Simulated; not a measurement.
# GdZnPO: which magnetic order is lowest, part 2 of 2

Does GdZnPO prefer parallel or opposed moments?

Plane-wave spin-polarised DFT; first run at PBEsol with U = 6 eV on Gd f; each input names its own settings.

So far. Step 2 (Start 1: ferro ++): The run ends ferromagnetic, with moments up to 6.86 μB.

In doubt: couplings from runs with rigid moments are approximate, which bears on exchange couplings and what follows from them.

### 4. Run 3 (antiferro +−)

Level of this step: PBEsol with U = 6 eV on Gd f; plane-wave spin-polarised DFT, collinear, default PAW files, self-consistent single point.

A self-consistent run from these starting moments shows which magnetic state they lead to.

Input file input.yaml:

```yaml
crystal:
  lattice:
    - [1.9677440335, 1.1360775474, 10.2175061798]
    - [-1.9677440335, 1.1360775474, 10.2175061798]
    - [0.0, -2.2721550949, 10.2175061798]
  atoms:
    - { symbol: Gd, position: [0.380382, 0.380382, 0.380382], spin: 7.0 }
    - { symbol: Gd, position: [0.619618, 0.619618, 0.619618], spin: -7.0 }
    - { symbol: Zn, position: [0.803722, 0.803722, 0.803722] }
    - { symbol: Zn, position: [0.196278, 0.196278, 0.196278] }
    - { symbol: P, position: [0.112484, 0.112484, 0.112484] }
    - { symbol: P, position: [0.887516, 0.887516, 0.887516] }
    - { symbol: O, position: [0.694708, 0.694708, 0.694708] }
    - { symbol: O, position: [0.305292, 0.305292, 0.305292] }
magnetization:
  spin_polarized: true
kpoints:
  mp_grid: { grid: [10, 10, 10] }
hamiltonian:
  xc: pbesol
  hubbard: { sites: [{ species: Gd, l: f, u_eff: 6.0 }] }
scf:
  occupations: { method: fermi_dirac, width: 0.1 }
checkpoint:
  write: ground.run
  compress: false
  write_wavefunctions: false
  write_every: 100000
```

Command:

```bash
dft run input.yaml --threads 4 --pin off --max-ram 8192MiB --backend cpu --events-out ev --progress --plain --runs-dir out
```

Numbers of over 12 decimals in the logs are rounded to 6 here.

The log of the run:

```text
[...]
Crystal: 8 atoms, lattice volume = 137.048 Å³
Basis set: ecut = 420 eV, 2699 PW (Γ), FFT grids on a1−a3, a2−a3, a3
Bands: 58, of which v1, the nominal top of the filled ones, is band 41 counted from 1 (40 counted from 0)
Symmetry: 6 space group operations
[...]
k-points: 116 of 1000 (time reversal used)
[...]
Per-site moments (μB) at R_I (Å): [(6.859336, 0.949450), (-6.859336, 0.949450), (-0.0021731, 0.987415), (0.00217309, 0.987415), (-0.010524, 0.987415), (0.010524, 0.987415), (-0.018406, 0.949450), (0.018407, 0.949450)]
Free energy (F): -27629.091006 eV
[...]
Internal energy: -27629.090732 eV  (E = F + TS)
E sigma→0 (E₀):  -27629.090869 eV
Entropy (-TS):   -0.000274 eV (-0.034 meV/atom)
Fermi energy:    11.620634 eV
[...]
Occupation matrices written to <dir>
[key lines of the parts left out:]
SCF converged after 13 iterations
Magnetization: 0.0000 μB (41.0000 up, 41.0000 down)
```

It took 83 s on 4 threads of Arm Neoverse V2, shared host; peak memory 1.8 GiB.

Site moment by atom:

| atom | site moment (μB) |
| --- | --- |
| Gd1 | 6.86 |
| Gd2 | -6.86 |
| Zn3 | 0.00 |
| Zn4 | 0.00 |
| P5 | -0.01 |
| P6 | 0.01 |
| O7 | -0.02 |
| O8 | 0.02 |

The run ends antiferromagnetic, with moments up to 6.86 μB, 0.384 meV an atom below the first run in free energy.

### 5. Start 4: antiferro q=(0,0,1/2) +−−+

The cell is doubled to 16 atoms to hold this order.

Input file input.yaml:

```yaml
crystal:
  lattice:
    - [1.9677440335, 1.1360775474, 10.2175061798]
    - [-1.9677440335, 1.1360775474, 10.2175061798]
    - [0.0, -4.5443101898, 20.4350123596]
  atoms:
    - { symbol: Gd, position: [0.380382, 0.380382, 0.190191], spin: 7.0 }
    - { symbol: Gd, position: [0.380382, 0.380382, 0.690191], spin: -7.0 }
    - { symbol: Gd, position: [0.619618, 0.619618, 0.309809], spin: -7.0 }
    - { symbol: Gd, position: [0.619618, 0.619618, 0.809809], spin: 7.0 }
    - { symbol: Zn, position: [0.803722, 0.803722, 0.401861] }
    - { symbol: Zn, position: [0.803722, 0.803722, 0.901861] }
    - { symbol: Zn, position: [0.196278, 0.196278, 0.098139] }
    - { symbol: Zn, position: [0.196278, 0.196278, 0.598139] }
    - { symbol: P, position: [0.112484, 0.112484, 0.056242] }
    - { symbol: P, position: [0.112484, 0.112484, 0.556242] }
    - { symbol: P, position: [0.887516, 0.887516, 0.443758] }
    - { symbol: P, position: [0.887516, 0.887516, 0.943758] }
    - { symbol: O, position: [0.694708, 0.694708, 0.347354] }
    - { symbol: O, position: [0.694708, 0.694708, 0.847354] }
    - { symbol: O, position: [0.305292, 0.305292, 0.152646] }
    - { symbol: O, position: [0.305292, 0.305292, 0.652646] }
magnetization:
  spin_polarized: true
kpoints:
  mp_grid: { grid: [10, 10, 5] }
hamiltonian:
  xc: pbesol
  hubbard: { sites: [{ species: Gd, l: f, u_eff: 6.0 }] }
scf:
  occupations: { method: fermi_dirac, width: 0.1 }
checkpoint:
  write: ground.run
  compress: false
  write_wavefunctions: false
  write_every: 100000
```

The log of the run:

```text
Gd: projections on atomic orbitals take those of the free atom [Kr 4d10] 4f7 5s2 5p6 5d1 6s2, of charge +0.00 (hamiltonian.pseudopotentials.projection_atoms); the dataset's partial waves leave at most 2.5e-4 of an orbital's norm unspanned inside its sphere
Zn: projections on atomic orbitals take those of the free atom [Ar] 3d10 4s2, of charge +0.00 (hamiltonian.pseudopotentials.projection_atoms); the dataset's partial waves leave at most 6.8e-7 of an orbital's norm unspanned inside its sphere
[...]
SCF iter   7: F=—  HF=-55258.181137 eV  |F-HF|=—  |Δ(HF+E_count)|=   1.57e-2  Δρ=6.17e-4 (↑6.17e-4 ↓6.17e-4)  dr2=3.77e-3  dr2_m=3.66e-5  M=0.000 μB ∫|m|=28.440 μB  β_m=0.67  ethr=2.56e-5  ⟨swp⟩=2.3  Hψ=57978  notcnv=0  defer=7
SCF iter   8: F=—  HF=-55258.183127 eV  |F-HF|=—  |Δ(HF+E_count)|=   1.99e-3  Δρ=2.74e-4 (↑2.74e-4 ↓2.74e-4)  dr2=9.90e-4  dr2_m=2.42e-5  M=-0.000 μB ∫|m|=28.438 μB  β_m=0.83  ethr=2.30e-6  ⟨swp⟩=2.1  Hψ=62555  notcnv=0  defer=3
Error: SIGTERM received: cancelled by the caller after 8 completed SCF iterations
```

Elapsed: 4.9 min, on 4 threads; peak memory 6.1 GiB.

Residual by cycle:

cycle, log10 residual and a bar from the least value:
```
        1        2.0 ##############################
        2        1.4 ##########################
        3        1.0 ########################
        4        0.1 ##################
        5       -0.5 ###############
        6       -1.4 ##########
        7       -2.4 ###
        8       -3.0
```

The run was cut off at its time limit.

After 8 cycles the residual stands at 9.9e-4.

The program's message: “Error: SIGTERM received: cancelled by the caller after 8 completed SCF iterations”

### 6. Energies of the orders

Lowest of the starts tried; no proof of the ground state. Ranking, by row:

| typed order | final state | order kept | energy over the lowest (meV an atom) | energy (meV a magnetic atom) | largest moment (μB) | net moment (μB a cell) | atoms |
| --- | --- | --- | --- | --- | --- | --- | --- |
| antiferro +- | antiferromagnetic | yes | 0 | 0 | 6.859 | 0 | 8 |
| ferro ++ | ferromagnetic | yes | 0.384 | 1.535 | 6.859 | 14 | 8 |

### 7. Summary of results

```json
{
 "lowest state found": "antiferromagnetic (typed antiferro +−)",
 "largest site moment in that state": "6.86 μB",
 "net moment a cell in that state": "0 μB",
 "next state": "ferromagnetic, 1.54 meV a magnetic atom higher"
}
```

What this shows: Of the runs that finished, the antiferromagnetic state from the start «antiferro +−» lies lowest, with moments up to 6.86 μB, 1.5 meV a magnetic atom below the next, a ferromagnetic state. The two lowest states lie so close that the mesh, the functional or spin–orbit coupling could swap them. The moments on Gd change by no more than 1 % between the orders, so they keep their size. A coupling run on the lowest state with moments reads a negative rotation (-1.2 meV a cell at q = (0.08, 0.42, -0.17) of its cell, a point of a coarse mesh), so another order, collinear or not, may lie lower; for orders in the ranking the self-consistent energies outweigh this reading. Not in the ranking, since the run did not finish: «antiferro q=(0,0,1/2) +−+−» and «antiferro q=(0,0,1/2) +−−+».

To bear in mind: Only 2 distinct end states were reached, which is no proof of the ground state: further patterns and wavevectors are not in the ranking. The cell is a computed entry of a database, at its computed volume; whether it is the phase that this substance takes at low temperature was not checked, so the results belong to this structure alone. The 4f shell is half filled, so it carries no orbital moment to first order.

[Logs and program files are shortened in this print: banners, set-up blocks, solver, clock and traceback lines can be left out without a mark of their own.]

[Logs are printed without paths, hosts, clocks, repeated set-up lines and the standing remarks that a program may print on its own settings, such as how far it seeks lower states.]

[Hosts, paths, dates, database ids (printed as entryN), source tags and the programs' standing remarks are cut or masked in the printed files.]

[Where a cell is said to come from a database of computed structures, the database is the Materials Project.]
